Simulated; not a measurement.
# The substitutional impurity Zr_Sr in SrO (Fm-3m) at charge −1

One charge state (−1) of a substitutional impurity in SrO (Fm-3m), run in a cell of 54 host atoms with 1 Sr taken out and 1 Zr put in.

Main program and level: unnamed code; plane-wave PAW DFT, r2SCAN; relaxation and single points of a defect supercell at fixed charge in a uniform background.

In doubt: warnings of the run leave room for a lower electronic state, so energies may not be the lowest and differences between runs may mislead.

### 1. The starting structure

The cell holds 54 atoms: 26 Sr, 27 O and 1 Zr. Cell: a = 10.947 Å, b = 10.947 Å, c = 10.947 Å, α = 60.0°, β = 60.0°, γ = 60.0°. It derives from SrO (space group Fm-3m). Nearest the centre at fractional (0.500, 0.500, 0.500): Zr27 at 0.00 Å, O30 at 2.58 Å, O36 at 2.58 Å, O52 at 2.58 Å, O48 at 2.58 Å, O46 at 2.58 Å, O34 at 2.58 Å, Sr11 at 3.65 Å. The cell carries charge −1.

The host's dielectric constants go in as inputs: 3.86 for the electrons alone, 21.43 with the ions, computed on the host (DFPT, PBEsol, on the r2SCAN cell), and a cell off the functional's own equilibrium shifts the ionic part.

The cell's shortest repeat is 10.9 Å.

The total moment is held at 1 μB.

### 2. Geometry, r2SCAN

Each atom starts 0.05 Å or so off its site in a random direction: a symmetric start keeps its symmetry, and would miss off-centre moves and Jahn–Teller distortions. Forces are taken at one point at (¼, ¼, ¼). The cell holds 1 electron more than the neutral one, with a uniform background that keeps it neutral on the whole. The electron count is odd, so at least one spin is unpaired; this run locks the moment at 1 μB.

A first try with fixed occupations did not converge (164 cycles in all, 12 min). This run has a Fermi–Dirac width of 0.01 eV.

qm1_M1.relax_smeared/input.yaml

```yaml
crystal:
  lattice:
    - [0.0, 7.74040792, 7.74040792]
    - [7.74040792, 0.0, 7.74040792]
    - [7.74040792, 7.74040792, 0.0]
  atoms:
    - { symbol: Sr, position: [0.16666667, 0.16666667, 0.16666667] }
    - { symbol: O, position: [0.0, 0.0, 0.0] }
    - { symbol: Sr, position: [0.16666667, 0.16666667, 0.5] }
    - { symbol: O, position: [0.0, 0.0, 0.33333333] }
    - { symbol: Sr, position: [0.16666667, 0.16666667, 0.83333333] }
    - { symbol: O, position: [0.0, 0.0, 0.66666667] }
    - { symbol: Sr, position: [0.16666667, 0.5, 0.16666667] }
    - { symbol: O, position: [0.0, 0.33333333, 0.0] }
    - { symbol: Sr, position: [0.16666667, 0.5, 0.5] }
    - { symbol: O, position: [0.0, 0.33333333, 0.33333333] }
    - { symbol: Sr, position: [0.16666667, 0.5, 0.83333333] }
    - { symbol: O, position: [0.0, 0.33333333, 0.66666667] }
    - { symbol: Sr, position: [0.16666667, 0.83333333, 0.16666667] }
    - { symbol: O, position: [0.0, 0.66666667, 0.0] }
    - { symbol: Sr, position: [0.16666667, 0.83333333, 0.5] }
    - { symbol: O, position: [0.0, 0.66666667, 0.33333333] }
    - { symbol: Sr, position: [0.16666667, 0.83333333, 0.83333333] }
    - { symbol: O, position: [0.0, 0.66666667, 0.66666667] }
    - { symbol: Sr, position: [0.5, 0.16666667, 0.16666667] }
    - { symbol: O, position: [0.33333333, 0.0, 0.0] }
    - { symbol: Sr, position: [0.5, 0.16666667, 0.5] }
    - { symbol: O, position: [0.33333333, 0.0, 0.33333333] }
    - { symbol: Sr, position: [0.5, 0.16666667, 0.83333333] }
    - { symbol: O, position: [0.33333333, 0.0, 0.66666667] }
    - { symbol: Sr, position: [0.5, 0.5, 0.16666667] }
    - { symbol: O, position: [0.33333333, 0.33333333, 0.0] }
    - { symbol: Zr, position: [0.5, 0.5, 0.5] }
    - { symbol: O, position: [0.33333333, 0.33333333, 0.33333333] }
    - { symbol: Sr, position: [0.5, 0.5, 0.83333333] }
    - { symbol: O, position: [0.33333333, 0.33333333, 0.66666667] }
    - { symbol: Sr, position: [0.5, 0.83333333, 0.16666667] }
    - { symbol: O, position: [0.33333333, 0.66666667, 0.0] }
    - { symbol: Sr, position: [0.5, 0.83333333, 0.5] }
    - { symbol: O, position: [0.33333333, 0.66666667, 0.33333333] }
    - { symbol: Sr, position: [0.5, 0.83333333, 0.83333333] }
    - { symbol: O, position: [0.33333333, 0.66666667, 0.66666667] }
    - { symbol: Sr, position: [0.83333333, 0.16666667, 0.16666667] }
    - { symbol: O, position: [0.66666667, 0.0, 0.0] }
    - { symbol: Sr, position: [0.83333333, 0.16666667, 0.5] }
    - { symbol: O, position: [0.66666667, 0.0, 0.33333333] }
    - { symbol: Sr, position: [0.83333333, 0.16666667, 0.83333333] }
    - { symbol: O, position: [0.66666667, 0.0, 0.66666667] }
    - { symbol: Sr, position: [0.83333333, 0.5, 0.16666667] }
    - { symbol: O, position: [0.66666667, 0.33333333, 0.0] }
    - { symbol: Sr, position: [0.83333333, 0.5, 0.5] }
    - { symbol: O, position: [0.66666667, 0.33333333, 0.33333333] }
    - { symbol: Sr, position: [0.83333333, 0.5, 0.83333333] }
    - { symbol: O, position: [0.66666667, 0.33333333, 0.66666667] }
    - { symbol: Sr, position: [0.83333333, 0.83333333, 0.16666667] }
    - { symbol: O, position: [0.66666667, 0.66666667, 0.0] }
    - { symbol: Sr, position: [0.83333333, 0.83333333, 0.5] }
    - { symbol: O, position: [0.66666667, 0.66666667, 0.33333333] }
    - { symbol: Sr, position: [0.83333333, 0.83333333, 0.83333333] }
    - { symbol: O, position: [0.66666667, 0.66666667, 0.66666667] }
  host:
    repeats: [3, 3, 3]
    atoms:
      - { symbol: Sr, position: [0.5, 0.5, 0.5] }
      - { symbol: O, position: [0.0, 0.0, 0.0] }
total_charge: -1
basis:
  ecutwfc: 500
  xc_grid: 2
hamiltonian:
  xc: r2scan
  pseudopotentials: { kind: paw, paw: { folder: soft_1 } }
kpoints:
  mp_grid: { grid: [1, 1, 1], shift: [0.25, 0.25, 0.25] }
magnetization:
  spin_polarized: true
  initial_magnetization: 1
  spin_locking: { lock_magnetization: hard }
scf:
  occupations: { method: fermi_dirac, width: 0.01 }
  max_iter: 80
output:
  forces: true
  charged_corrections:
    epsilon: 3.86
    static_epsilon: 21.43
    defect_position: [0.5, 0.5, 0.5]
relax:
  f_tol: 0.02
  max_steps: 80
  random_displacement: { amplitude: 0.05, seed: 1736 }
checkpoint:
  write: "../qm1_M1.relax_smeared.run"
  compress: false
  write_wavefunctions: true
  write_every: 100000
```

Started as:

```sh
$ dft run input.yaml --threads 4 --pin off --max-ram 15073MiB --backend cpu --events-out ev --progress --plain --runs-dir out
```

Numbers of over 12 decimals in the logs are rounded to 6 here.

Output:

```text
[... repeated set-up lines and file paths are left out, and long positions are rounded to six places ...]
Warning: This run holds its total moment fixed (magnetization.spin_locking.lock_magnetization: hard) and mixes its density by anderson or broyden (scf.mixing.algorithm, typed or taken by auto). [...]
Engine: dft, x86_64-unknown-linux-gnu
Pseudopotentials: kind: paw
Pseudopotential: Sr, paw, valence charge 10, recommended cutoff 500 eV (meta_gga), soft_1/Sr.paw
Pseudopotential: O, paw, valence charge 6, recommended cutoff 500 eV (meta_gga), soft_1/O.paw
Pseudopotential: Zr, paw, valence charge 12, recommended cutoff 500 eV (meta_gga), soft_1/Zr.paw
Functional definition: r2SCAN
  parameter k0 = 0.174
  parameter k1 = 0.065
  parameter a1 = 4.9479
  exchange = r2scan_x(k0 = k0, k1 = k1, a1 = a1)
  correlation = r2scan_c
Crystal: 54 atoms, lattice volume = 927.516 Å³
Basis set: ecut = 500 eV, 23505 PW (Γ), exchange–correlation on 160×160×160 points (8 copies of the dense FFT grid, shifted against one another)
Bands: 272, of which v1, the nominal top of the filled ones, is band 218 counted from 1 (217 counted from 0)
Symmetry: 1 space group operations
k-points: 1
Non-local potential: Sr, projectors of the file, l = 0: 3, l = 1: 2, l = 2: 2
Non-local potential: O, projectors of the file, l = 0: 2, l = 1: 2, l = 2: 1
Non-local potential: Zr, projectors of the file, l = 0: 3, l = 1: 2, l = 2: 2, l = 3: 1
PAW form: soft (Blöchl's): semilocal exchange-correlation on the pseudo side does not see the compensation charge
PAW frozen core: Sr, regenerated for the run's functional (the file was generated under x = pbe(κ = 0.804, μ = 0.219515), c = pbe(β = 0.066725))
PAW frozen core: O, regenerated for the run's functional (the file was generated under x = pbe(κ = 0.804, μ = 0.219515), c = pbe(β = 0.066725))
PAW frozen core: Zr, regenerated for the run's functional (the file was generated under x = pbe(κ = 0.804, μ = 0.219515), c = pbe(β = 0.066725))
PAW one-centre angular grid: Sr, 302 points (default); XC on 160 Gauss nodes
PAW one-centre angular grid: O, 302 points (default); XC on 160 Gauss nodes
PAW one-centre angular grid: Zr, 590 points (default); XC on 160 Gauss nodes
Initial density: superposition of atomic densities (chi_scale 0.1, normalization cell, long waves kept (reshape's long-wave potential 0.06 eV rms))
Starting moments: Σ|m| = 1 μB on 54 of 54 sites
Initial wavefunctions: pseudopotential atomic-orbital guess
Functional: x = r2scan, c = r2scan; τ floored in thin density (d = 2e-4 eV/Å³)
SCF iter   1: F=—  HF=-112046.811130 eV  |F-HF|=—  |Δ(HF+E_count)|=         —  Δρ=4.81e-2 (↑4.81e-2 ↓4.75e-2)  dr2=7.43e1  dr2_τ=6.58e-1  dr2_m=9.17e-3  M=1.000 μB ∫|m|=1.003 μB  β_m=1.00  ethr=3.10e-3  ⟨swp⟩=10.0  Hψ=2929  notcnv=0  defer=86
preconditioner: auto → Kerker (q_TF=auto, 2.405 Å⁻¹)  [metal: Δε(μ)=0.020 eV  Ē_g=15.006 eV  σ=0.010 eV  W_gap=0.46  n_scr=228 (ndim 8)  ℏωp=23.6 eV  f_vac=0.000  D(μ)=84.87/eV (n_scr^D=1066)]
spin=Collinear: Kerker preconditioning applied to the charge; magnetization (m = ρ↑ − ρ↓) channel mixes plain (no charge-response kernel on spin).
SCF iter   2: F=—  HF=-112024.264046 eV  |F-HF|=—  |Δ(HF+E_count)|=    2.25e1  Δρ=2.09e-2 (↑2.09e-2 ↓2.06e-2)  dr2=1.74e1  dr2_τ=2.16e-1  dr2_m=9.62e-3  M=1.000 μB ∫|m|=1.058 μB  β_m=1.00  ethr=3.10e-3  ⟨swp⟩=4.0  Hψ=1174  notcnv=0  defer=92  κ⁻¹=1.0e0(r=1)
SCF iter   3: F=—  HF=-112031.628979 eV  |F-HF|=—  |Δ(HF+E_count)|=    7.36e0  Δρ=9.81e-3 (↑9.81e-3 ↓9.71e-3)  dr2=4.17e0  dr2_τ=2.47e-2  dr2_m=5.67e-2  M=1.000 μB ∫|m|=1.800 μB  β_m=1.00  ethr=3.10e-3  ⟨swp⟩=2.5  Hψ=804  notcnv=0  defer=98  κ⁻¹=3.5e-2(r=2)
SCF iter   4: F=—  HF=-112046.158904 eV  |F-HF|=—  |Δ(HF+E_count)|=    1.45e1  Δρ=7.20e-3 (↑7.20e-3 ↓7.08e-3)  dr2=2.54e0  dr2_τ=1.17e-2  dr2_m=4.44e-3  M=1.000 μB ∫|m|=2.063 μB  β_m=1.00  ethr=9.59e-4  ⟨swp⟩=3.0  Hψ=996  notcnv=0  defer=98  κ⁻¹=9.3e-3(r=3)
SCF iter   5: F=—  HF=-112053.436391 eV  |F-HF|=—  |Δ(HF+E_count)|=    7.28e0  Δρ=4.93e-3 (↑4.91e-3 ↓4.93e-3)  dr2=1.05e0  dr2_τ=8.36e-3  dr2_m=2.08e-3  M=1.000 μB ∫|m|=2.054 μB  β_m=1.00  ethr=5.84e-4  ⟨swp⟩=3.0  Hψ=1027  notcnv=0  defer=95  κ⁻¹=4.6e-3(r=4)
SCF iter   6: F=—  HF=-112056.164834 eV  |F-HF|=—  |Δ(HF+E_count)|=    2.73e0  Δρ=3.02e-3 (↑2.96e-3 ↓3.02e-3)  dr2=2.48e-1  dr2_τ=3.25e-3  dr2_m=1.78e-3  M=1.000 μB ∫|m|=2.048 μB  β_m=1.00  ethr=2.42e-4  ⟨swp⟩=3.0  Hψ=1003  notcnv=0  defer=95  κ⁻¹=4.2e-4(r=5)
SCF iter   7: F=—  HF=-112056.142363 eV  |F-HF|=—  |Δ(HF+E_count)|=         —  Δρ=1.05e-3 (↑1.05e-3 ↓9.46e-4)  dr2=3.56e-2  dr2_τ=4.13e-4  dr2_m=1.39e-3  M=1.000 μB ∫|m|=2.066 μB  β_m=1.00  ethr=5.70e-5  ⟨swp⟩=3.0  Hψ=1048  notcnv=0  defer=95
Mixer restart at iter 7: flushing history
SCF iter   8: F=—  HF=-112056.162312 eV  |F-HF|=—  |Δ(HF+E_count)|=   1.99e-2  Δρ=7.84e-4 (↑7.84e-4 ↓7.48e-4)  dr2=1.85e-2  dr2_τ=2.23e-4  dr2_m=2.11e-4  M=1.000 μB ∫|m|=2.058 μB  β_m=1.00  ethr=8.17e-6  ⟨swp⟩=5.0  Hψ=1058  notcnv=0  defer=92  κ⁻¹=1.0e0(r=1)
SCF iter   9: F=—  HF=-112056.190216 eV  |F-HF|=—  |Δ(HF+E_count)|=   2.79e-2  Δρ=4.77e-4 (↑4.70e-4 ↓4.77e-4)  dr2=5.35e-3  dr2_τ=8.74e-5  dr2_m=1.05e-4  M=1.000 μB ∫|m|=2.056 μB  β_m=1.00  ethr=4.26e-6  ⟨swp⟩=2.5  Hψ=997  notcnv=0  defer=92  κ⁻¹=1.3e-1(r=2)
SCF iter  10: F=—  HF=-112056.204531 eV  |F-HF|=—  |Δ(HF+E_count)|=   1.43e-2  Δρ=1.88e-4 (↑1.88e-4 ↓1.69e-4)  dr2=9.70e-4  dr2_τ=1.18e-5  dr2_m=3.31e-5  M=1.000 μB ∫|m|=2.056 μB  β_m=1.00  ethr=1.23e-6  ⟨swp⟩=2.0  Hψ=996  notcnv=0  defer=92  κ⁻¹=1.3e-2(r=3)
SCF iter  11: F=—  HF=-112056.205940 eV  |F-HF|=—  |Δ(HF+E_count)|=   1.41e-3  Δρ=1.02e-4 (↑1.02e-4 ↓7.25e-5)  dr2=1.77e-4  dr2_τ=3.63e-6  dr2_m=1.72e-5  M=1.000 μB ∫|m|=2.057 μB  β_m=1.00  ethr=2.23e-7  ⟨swp⟩=3.0  Hψ=998  notcnv=0  defer=92  κ⁻¹=6.9e-3(r=4)
SCF iter  12: F=—  HF=-112056.205968 eV  |F-HF|=—  |Δ(HF+E_count)|=   2.88e-5  Δρ=7.29e-5 (↑7.29e-5 ↓5.07e-5)  dr2=9.60e-5  dr2_τ=1.25e-6  dr2_m=7.43e-6  M=1.000 μB ∫|m|=2.057 μB  β_m=1.00  ethr=4.08e-8  ⟨swp⟩=3.0  Hψ=982  notcnv=0  defer=92  κ⁻¹=6.0e-4(r=5)
SCF iter  13: F=—  HF=-112056.205868 eV  |F-HF|=—  |Δ(HF+E_count)|=   1.00e-4  Δρ=3.76e-5 (↑3.76e-5 ↓2.64e-5)  dr2=2.84e-5  dr2_τ=2.81e-7  dr2_m=3.20e-6  M=1.000 μB ∫|m|=2.058 μB  β_m=1.00  ethr=2.21e-8  ⟨swp⟩=3.5  Hψ=1361  notcnv=0  defer=92  κ⁻¹=1.1e-4(r=6)
SCF iter  14: F=—  HF=-112056.205865 eV  |F-HF|=—  |Δ(HF+E_count)|=   3.25e-6  Δρ=2.87e-5 (↑2.87e-5 ↓2.15e-5)  dr2=1.26e-5  dr2_τ=1.74e-7  dr2_m=2.57e-6  M=1.000 μB ∫|m|=2.059 μB  β_m=1.00  ethr=6.52e-9  ⟨swp⟩=4.0  Hψ=1360  notcnv=0  defer=92  κ⁻¹=6.0e-5(r=7)
[...]
SCF iter   8: F=—  HF=-112056.985266 eV  |F-HF|=—  |Δ(HF+E_count)|=   1.10e-6  Δρ=6.18e-6 (↑6.18e-6 ↓6.12e-6)  dr2=1.06e-6  dr2_τ=1.49e-8  dr2_m=1.45e-8  M=1.000 μB ∫|m|=1.978 μB  β_m=1.00  ethr=1.79e-9  ⟨swp⟩=3.0  Hψ=983  notcnv=0  defer=92  κ⁻¹=1.1e-5(r=7)
SCF iter   9: F=—  HF=-112056.985267 eV  |F-HF|=—  |Δ(HF+E_count)|=   9.64e-7  Δρ=2.93e-6 (↑2.93e-6 ↓2.50e-6)  dr2=2.58e-7  dr2_τ=3.26e-9  dr2_m=6.12e-9  M=1.000 μB ∫|m|=1.978 μB  β_m=1.00  ethr=2.45e-10  ⟨swp⟩=2.0  Hψ=981  notcnv=0  defer=92  κ⁻¹=2.1e-6(r=8)
SCF iter  10: F=—  HF=-112056.985268 eV  |F-HF|=—  |Δ(HF+E_count)|=   5.23e-7  Δρ=1.59e-6 (↑1.59e-6 ↓1.35e-6)  dr2=7.20e-8  dr2_τ=1.15e-9  dr2_m=1.48e-9  M=1.000 μB ∫|m|=1.978 μB  β_m=1.00  ethr=5.92e-11  ⟨swp⟩=2.5  Hψ=982  notcnv=0  defer=92  κ⁻¹=3.4e-6(r=8)
SCF iter  11: F=—  HF=-112056.985268 eV  |F-HF|=—  |Δ(HF+E_count)|=   1.65e-7  Δρ=8.06e-7 (↑8.06e-7 ↓7.71e-7)  dr2=1.40e-8  dr2_τ=3.51e-10  dr2_m=5.41e-10  M=1.000 μB ∫|m|=1.978 μB  β_m=1.00  ethr=1.66e-11  ⟨swp⟩=3.0  Hψ=986  notcnv=0  defer=92  κ⁻¹=1.0e-6(r=8)
SCF iter  12: F=—  HF=-112056.985268 eV  |F-HF|=—  |Δ(HF+E_count)|=   1.94e-8  Δρ=4.68e-7 (↑4.68e-7 ↓4.37e-7)  dr2=5.27e-9  dr2_τ=1.20e-10  dr2_m=1.11e-10  M=1.000 μB ∫|m|=1.978 μB  β_m=1.00  ethr=3.21e-12  ⟨swp⟩=3.0  Hψ=985  notcnv=0  defer=92  κ⁻¹=4.8e-6(r=8)
SCF iter  13: F=-112056.985268 eV  HF=-112056.985268 eV  |F-HF|=8.00e-9  |Δ(HF+E_count)|=   1.00e-8  Δρ=3.77e-7 (↑3.77e-7 ↓2.31e-7)  dr2=1.00e-8  dr2_τ=7.19e-11  dr2_m=2.24e-10  M=1.000 μB ∫|m|=1.978 μB  ethr=1.21e-12  ⟨swp⟩=2.0  Hψ=1915  notcnv=0
SCF 13 converged in 13 iterations: F = -112056.985268 eV  dr2 = 1.00e-8
relax step  13: F+E_penalty+E_count = -112056.98526791 eV  Δ(F+E_penalty+E_count) = -2.778e-3 eV  max|allowed force component| = 1.507e-2 eV/Å  Δτ_max = 0.0238 Å  (13 SCF iters, accepted)
NSCF: frozen V_eff on 1 k-points
the band table was solved once a step of the walk had ended and its energy, with any forces and stress, was formed, with the checks that follow a solve (2587 applications of the Hamiltonian). They found nothing against the state; [...]
iter 1 solved again at ethr=1.00e-12 eV; its pass at ethr=3.10e-3 eV (dr2=1.06e-9 eV) is discarded
SCF iter   1: F=—  HF=-112056.985268 eV  |F-HF|=—  |Δ(HF+E_count)|=         —  Δρ=1.80e-7 (↑1.77e-7 ↓1.80e-7)  dr2=1.04e-9  dr2_τ=1.60e-11  dr2_m=7.05e-11  M=1.000 μB ∫|m|=1.978 μB  β_m=1.00  ethr=1.00e-12  ⟨swp⟩=2.0  Hψ=1943  notcnv=0
SCF iter   2: F=-112056.985268 eV  HF=-112056.985268 eV  |F-HF|=5.60e-9  |Δ(HF+E_count)|=   1.50e-9  Δρ=2.94e-7 (↑2.94e-7 ↓1.77e-7)  dr2=6.76e-9  dr2_τ=3.96e-11  dr2_m=1.12e-10  M=1.000 μB ∫|m|=1.978 μB  ethr=1.00e-12  ⟨swp⟩=1.0  Hψ=1477  notcnv=0
SCF 14 converged in 2 iterations: F = -112056.985268 eV  dr2 = 6.76e-9
NSCF: frozen V_eff on 1 k-points
the band table was solved once a step of the walk had ended and its energy, with any forces and stress, was formed, with the checks that follow a solve (1936 applications of the Hamiltonian). They found nothing against the state; [...]
SCF converged after 2 iterations
Stability not checked: this state was not tested for a lower state beside it, because the mixer in use, unlike msr1, does not test its closes by its own steps (another_mixer; see scf.mixing.algorithm and scf.lower_state_search)
Magnetization: 1.0000 μB (218.0000 up, 217.0000 down)
Absolute magnetization: 1.9889 μB (∫|ρ↑−ρ↓|, with the PAW one-centre terms)
Spin contamination: 0.7770 ħ² per cell (⟨S²⟩ above its minimum at these occupations)
Per-site moments (μB) at R_I (Å): [(0.00315935, 1.062761), (-0.000929481, 1.058742), (0.00263611, 1.063877), [... 51 left out ...]
Free energy (F): -112056.985268 eV
Harris-Foulkes:  -112056.985268 eV  (|F-HF|=5.60e-9)
Internal energy: -112056.984026 eV  (E = F + TS)
E sigma→0 (E₀):  -112056.984647 eV
Entropy (-TS):   -0.001242 eV (-0.023 meV/atom)
Fermi energy:    11.645532 (↑ 11.612484, ↓ 11.653003) eV
--- Per-component energies (eV) ---
  E_band       = -1995.096030
  E_kinetic    = 11039.250102
  E_local      = -24299.633633  (includes V_loc(G=0)·N_el)
  E_nonlocal   = 7508.594266
  E_hartree    = 6618.468552
  E_xc         = -6415.930624
  E_vxc        = -7483.363851  (∫ρ·V_xc dr)
  E_paw        = -77927.484179  (= ΣΔE_a)
  E_vpaw       = -2426.577995  (= ΣTr[D̂ρ^β])
  E_aug_tail   = 0.007305  (compensation charges beyond the density's cutoff)
  E_vtau       = 429.693087  (kinetic-family band-sum trace: ∫τ·v_τ [+ j·A + Jᵃ·Aᵃ] dr)
  E_ewald      = -28575.431723
  E_core_change = -4.824093  (= ΣΔE_core)
  E_smearing   = -0.001242  (= −TS)
  E_closure    = 0.000000  (closes the sum)
  E_deformation_potential = -18.555231  (in the stress; not in F)
  Σ components = -112056.985268   (vs F -112056.985268, Δ=0.00e0)
--- Forces (eV/Å), atoms counted from 1 ---
  atom   1  Sr     0.00452878     0.00542390     0.00695369
  atom   2  O     -0.00094050     0.00001369    -0.00131454
  [... 6 atoms left out ...]
  atom   9  Sr     0.00788405     0.00535018     0.00179267
  [... 1 atom left out ...]
  atom  11  Sr     0.00045515     0.00099427    -0.00347398
  [... 3 atoms left out ...]
  atom  15  Sr    -0.00248476     0.00267296    -0.00096489
  [... 11 atoms left out ...]
  atom  27  Zr     0.00032949     0.00204014     0.00214071
  [... 2 atoms left out ...]
  atom  30  O     -0.00158209    -0.00074186     0.01493622
  [... 3 atoms left out ...]
  atom  34  O     -0.00307771    -0.00438928    -0.00031333
  [... 1 atom left out ...]
  atom  36  O      0.00403674     0.00272472     0.00130374
  [... 9 atoms left out ...]
  atom  46  O     -0.00514512    -0.00398315    -0.00064645
  [... 1 atom left out ...]
  atom  48  O      0.00263795     0.00388904     0.00045694
  [... 3 atoms left out ...]
  atom  52  O      0.00129403    -0.00003607    -0.01188087
  [... 2 atoms left out ...]
  max |Σ_I F_I| component: 7.43e-3 eV/Å
--- Charged-cell corrections in eV (Makov–Payne, q = -1.000 e, ε = 21.430) ---
  F (periodic)     = -112056.985268  (uncorrected; the corrections below are reported, never added to it)
  E_corr1          = +0.099502  (monopole, q²α_M/2εL)
  F Makov-Payne    = -112056.885766  (F + E_corr1; no measured alignment; for a localised charge, not one spread in a band: unchecked)
  no potential alignment in this run, which stands beside a crystal: run the host's input off dft write-host-input, and read the two finished runs by dft place-levels (neither reads a slab, a wire or a sheet, whose cell leaves a vacuum)
--- Band table (eV) ---
  k-point 0 ↑: bands = ["-40.9810", "-25.9257", "-25.8782", "-25.8729", [... 264 left out ...] "15.4218", "15.5282", "15.6990", "15.7891"]
  k-point 0 ↓: bands = ["-40.7872", "-25.9165", "-25.8700", "-25.8677", [... 264 left out ...] "15.4443", "15.5788", "15.7278", "15.8254"]
--- Relaxed structure (13 steps of the walk, 9 accepted, 0 SCFs on fresh bases) ---
  F+E_penalty+E_count = -112056.98526791 eV   max|allowed force component| = 1.507e-2 eV/Å
  atoms:
    - { symbol: Sr, position: [0.167002, 0.167196, 0.166110] }
    - { symbol: O, position: [0.000260, 0.000436, -0.000248] }
    [... 6 atoms left out ...]
    - { symbol: Sr, position: [0.168995, 0.500432, 0.500115] }
    [... 1 atom left out ...]
    - { symbol: Sr, position: [0.169964, 0.500005, 0.830492] }
    [... 3 atoms left out ...]
    - { symbol: Sr, position: [0.169066, 0.831631, 0.499746] }
    [... 11 atoms left out ...]
    - { symbol: Zr, position: [0.500241, 0.500422, 0.499755] }
    [... 2 atoms left out ...]
    - { symbol: O, position: [0.352203, 0.352387, 0.646591] }
    [... 3 atoms left out ...]
    - { symbol: O, position: [0.353109, 0.646412, 0.353824] }
    [... 1 atom left out ...]
    - { symbol: O, position: [0.354243, 0.647584, 0.645707] }
    [... 9 atoms left out ...]
    - { symbol: O, position: [0.646237, 0.353285, 0.353851] }
    [... 1 atom left out ...]
    - { symbol: O, position: [0.647416, 0.354424, 0.645700] }
    [... 3 atoms left out ...]
    - { symbol: O, position: [0.648263, 0.648405, 0.352981] }
    [... 2 atoms left out ...]
```

Elapsed: 24 min, on 4 threads of Intel Xeon Platinum 8375C at 2.90GHz (Ice Lake), shared host; peak memory 4.2 GiB; 1.5 h of CPU time.

[end of part 1 of 2]

[Logs are printed without paths, hosts, clocks, repeated set-up lines and the standing remarks that a program may print on its own settings, such as how far it seeks lower states.]

[Hosts, paths, dates, database ids (printed as entryN), source tags and the programs' standing remarks are cut or masked in the printed files.]

[A defect's name tells the site on which it was built; relaxed atoms can leave that site.]

[For some hosts the program warned that the k-mesh of the response run may be too coarse for force constants and the static dielectric constant; such warnings are not shown here.]
